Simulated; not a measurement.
# Ba2FeMoO6: parallel and opposed starts, part 3 of 3

Aim: find out whether Ba2FeMoO6 carries moments, and which collinear order costs least.

Plane-wave spin-polarised DFT; first run at PBE with U = 4.5 eV on Fe d and U = 2 eV on Mo d; each input names its own settings.

So far, largest site moment (μB): step 2 (order 1, typed as ferro ++) 3.44; step 3 (start 2: antiferro q=(0,0,1/2) +−+−) 3.43; step 4 (order 3, typed as antiferro q=(0,1/2,1/2) +−+−) 3.44; step 5 (order 4, typed as antiferro q=(0,1/2,1/2) +−−+) 3.44.

In doubt: couplings from runs with rigid moments are approximate, which bears on exchange couplings and what follows from them.

**6. Start 5: ferri +−**

Level of this step: PBE with U = 4.5 eV on Fe d and U = 2 eV on Mo d; plane-wave spin-polarised DFT, collinear, default PAW files, self-consistent single point.

The shells start from the occupation matrices of the lowest run so far, in the hope that the orders share one orbital state.

Input file input.yaml:

```yaml
crystal:
  lattice:
    - [0.0, 4.0345, 4.0345]
    - [4.0345, 0.0, 4.0345]
    - [4.0345, 4.0345, 0.0]
  atoms:
    - { symbol: Ba, position: [0.25, 0.25, 0.25] }
    - { symbol: Ba, position: [0.75, 0.75, 0.75] }
    - { symbol: Fe, position: [0.5, 0.5, 0.5], spin: 4.0 }
    - { symbol: Mo, position: [0.0, 0.0, 0.0], spin: -2.0 }
    - { symbol: O, position: [0.7568, 0.2432, 0.2432] }
    - { symbol: O, position: [0.2432, 0.7568, 0.2432] }
    - { symbol: O, position: [0.2432, 0.7568, 0.7568] }
    - { symbol: O, position: [0.7568, 0.2432, 0.7568] }
    - { symbol: O, position: [0.2432, 0.2432, 0.7568] }
    - { symbol: O, position: [0.7568, 0.7568, 0.2432] }
magnetization:
  spin_polarized: true
kpoints:
  mp_grid: { grid: [8, 8, 8] }
hamiltonian:
  xc: pbe
  hubbard:
    occupation_matrices:
      a2_more:
        matrix:
          - [0.9875, -0.0005, 0.0, -0.0004, 0.0]
          - [-0.0005, 0.9935, 0.0, -0.0008, 0.0]
          - [0.0, 0.0, 0.9909, 0.0, -0.0032]
          - [-0.0004, -0.0008, 0.0, 0.9871, 0.0]
          - [0.0, 0.0, -0.0032, 0.0, 0.9909]
      a2_less:
        matrix:
          - [0.1243, -0.0041, -0.0001, -0.005, -0.0005]
          - [-0.0041, 0.0456, -0.0086, -0.007, -0.0086]
          - [-0.0001, -0.0086, 0.484, -0.0006, 0.437]
          - [-0.005, -0.007, -0.0006, 0.1185, -0.0004]
          - [-0.0005, -0.0086, 0.437, -0.0004, 0.484]
      a3_more:
        matrix:
          - [0.4145, 0.0, 0.0, 0.0004, 0.0]
          - [0.0, 0.3947, -0.0002, 0.0, -0.0002]
          - [0.0, -0.0002, 0.4163, 0.0, 0.0095]
          - [0.0004, 0.0, 0.0, 0.4149, 0.0]
          - [0.0, -0.0002, 0.0095, 0.0, 0.4163]
      a3_less:
        matrix:
          - [0.4145, 0.0, 0.0, 0.0004, 0.0]
          - [0.0, 0.3946, -0.0002, 0.0, -0.0002]
          - [0.0, -0.0002, 0.4163, 0.0, 0.0095]
          - [0.0004, 0.0, 0.0, 0.4149, 0.0]
          - [0.0, -0.0002, 0.0095, 0.0, 0.4163]
    sites:
      - { site: 2, l: d, u_eff: 4.5, starting_ns: [{ spin: up, occupation_matrix: a2_more }, { spin: down, occupation_matrix: a2_less }] }
      - { site: 3, l: d, u_eff: 2.0, starting_ns: [{ spin: up, occupation_matrix: a3_less }, { spin: down, occupation_matrix: a3_more }] }
scf:
  occupations: { method: fermi_dirac, width: 0.05 }
  lower_state_search: "off"
checkpoint:
  write: ground.run
  compress: false
  write_wavefunctions: false
  write_every: 100000
```

On the command line:

```bash
$ dft run input.yaml --threads 8 --pin off --max-ram 15360MiB --backend cpu --events-out ev --progress --plain --runs-dir out
```

Numbers of over 12 decimals in the logs are rounded to 6 here.

Log:

```text
[...]
Crystal: 10 atoms, lattice volume = 131.341 Å³
Basis set: ecut = 420 eV, 2637 PW (Γ)
Bands: 56, of which v1, the nominal top of the filled ones, is band 43 counted from 1 (42 counted from 0)
Symmetry: 2 space group operations
k-points: 260 of 512
[...]
Starting moments: Σ|m| = 6 μB on 2 of 10 sites
[...]
Free energy (F): -24744.131844 eV
[...]
Internal energy: -24744.131707 eV  (E = F + TS)
E sigma→0 (E₀):  -24744.131776 eV
Entropy (-TS):   -0.000137 eV (-0.014 meV/atom)
Fermi energy:    12.236140 eV
[...]
--- Specified on-site occupations, and those of the state reported ---
  electrons in the specified blocks: 10.3196 specified, 10.3159 found
[...]
Occupation matrices written to <dir>
[key lines of the parts left out:]
SCF converged after 16 iterations
Magnetization: 4.0000 μB (45.0000 up, 41.0000 down)
```

The job ended after 52 s (8 threads of Arm Neoverse V2, shared host; peak memory 3.1 GiB; 6.6 min of CPU time).

The run ends ferromagnetic, with moments up to 3.44 μB; some typed moments fell under 0.15 μB.

**7. Run 6 (ferro ++)**

The same order again, its shells started from the orbital state of the lowest run.

input.yaml, as its differences from that of step 6:

```diff
@@ -9,3 +9,3 @@
     - { symbol: Fe, position: [0.5, 0.5, 0.5], spin: 4.0 }
-    - { symbol: Mo, position: [0.0, 0.0, 0.0], spin: -2.0 }
+    - { symbol: Mo, position: [0.0, 0.0, 0.0], spin: 2.0 }
     - { symbol: O, position: [0.7568, 0.2432, 0.2432] }
@@ -54,3 +54,3 @@
       - { site: 2, l: d, u_eff: 4.5, starting_ns: [{ spin: up, occupation_matrix: a2_more }, { spin: down, occupation_matrix: a2_less }] }
-      - { site: 3, l: d, u_eff: 2.0, starting_ns: [{ spin: up, occupation_matrix: a3_less }, { spin: down, occupation_matrix: a3_more }] }
+      - { site: 3, l: d, u_eff: 2.0, starting_ns: [{ spin: up, occupation_matrix: a3_more }, { spin: down, occupation_matrix: a3_less }] }
 scf:
```

Log:

```text
[...]
Crystal: 10 atoms, lattice volume = 131.341 Å³
Basis set: ecut = 420 eV, 2637 PW (Γ)
Bands: 56, of which v1, the nominal top of the filled ones, is band 43 counted from 1 (42 counted from 0)
Symmetry: 2 space group operations
k-points: 260 of 512
[...]
Starting moments: Σ|m| = 6 μB on 2 of 10 sites
[...]
Free energy (F): -24744.131845 eV
[...]
Internal energy: -24744.131708 eV  (E = F + TS)
E sigma→0 (E₀):  -24744.131776 eV
Entropy (-TS):   -0.000137 eV (-0.014 meV/atom)
Fermi energy:    12.236138 eV
[...]
--- Specified on-site occupations, and those of the state reported ---
  electrons in the specified blocks: 10.3196 specified, 10.3159 found
[...]
Occupation matrices written to <dir>
[key lines of the parts left out:]
SCF converged after 16 iterations
Magnetization: 4.0000 μB (45.0000 up, 41.0000 down)
```

Elapsed: 54 s, on 8 threads; peak memory 3.1 GiB.

The run ends ferromagnetic, with moments up to 3.44 μB; some typed moments fell under 0.15 μB.

It ends on the same state as the earlier run of this order.

**8. Ranking**

Lowest of the starts tried; no proof of the ground state; magnetic atoms are those with over 0.25 μB in the lowest state with moments; «order kept» is no where a typed moment turned over or fell under 0.15 μB. Ranking, by row:

| typed order | final state | order kept | energy over the lowest (meV an atom) | energy (meV a magnetic atom) | largest moment (μB) | net moment (μB a cell) | atoms |
| --- | --- | --- | --- | --- | --- | --- | --- |
| antiferro q=(0,0,1/2) +-+- | antiferromagnetic | no | 0 | 0 | 3.435 | 0 | 20 |
| antiferro q=(0,1/2,1/2) +--+ | antiferromagnetic | no | 0.885 | 8.852 | 3.44 | 0 | 20 |
| antiferro q=(0,1/2,1/2) +-+- | antiferromagnetic | no | 0.885 | 8.852 | 3.44 | 0 | 20 |
| ferro ++ | ferromagnetic | no | 1.451 | 14.51 | 3.442 | 4 | 10 |
| ferri +- | ferromagnetic | no | 1.452 | 14.52 | 3.442 | 4 | 10 |

**9. Results**

| Item | Value |
| --- | --- |
| lowest state found | antiferromagnetic (typed antiferro q=(0,0,1/2) +−+−) |
| largest site moment in that state | 3.43 μB |
| net moment a cell in that state | 0 μB |
| next state | antiferromagnetic, 8.85 meV a magnetic atom higher |

In words: Of the runs that finished, the antiferromagnetic state from the start «antiferro q=(0,0,1/2) +−+−» lies lowest, with moments up to 3.43 μB, 8.9 meV a magnetic atom below the next, another antiferromagnetic state. A coupling run on the lowest state with moments reads a negative rotation (-0.36 meV a cell at q = (-0.50, 0.00, 0.00) of its cell, a point of a coarse mesh), so another order, collinear or not, may lie lower; for orders in the ranking the self-consistent energies outweigh this reading.

What this leaves open: Only 3 distinct collinear end states were compared; further patterns, canted and longer-period orders are not in the ranking. The cell is a database entry; whether it is the phase that this substance takes at low temperature was not checked, so the results belong to this structure alone. The program's own search for lower states was off in the run that this rests on.

[Logs and program files are shortened in this print: banners, set-up blocks, solver, clock and traceback lines can be left out without a mark of their own.]

[Logs are printed without paths, hosts, clocks, repeated set-up lines and the standing remarks that a program may print on its own settings, such as how far it seeks lower states.]

[Hosts, paths, dates, database ids (printed as entryN), source tags and the programs' standing remarks are cut or masked in the printed files.]

[Where a cell is said to come from a database of computed structures, the database is the Materials Project.]
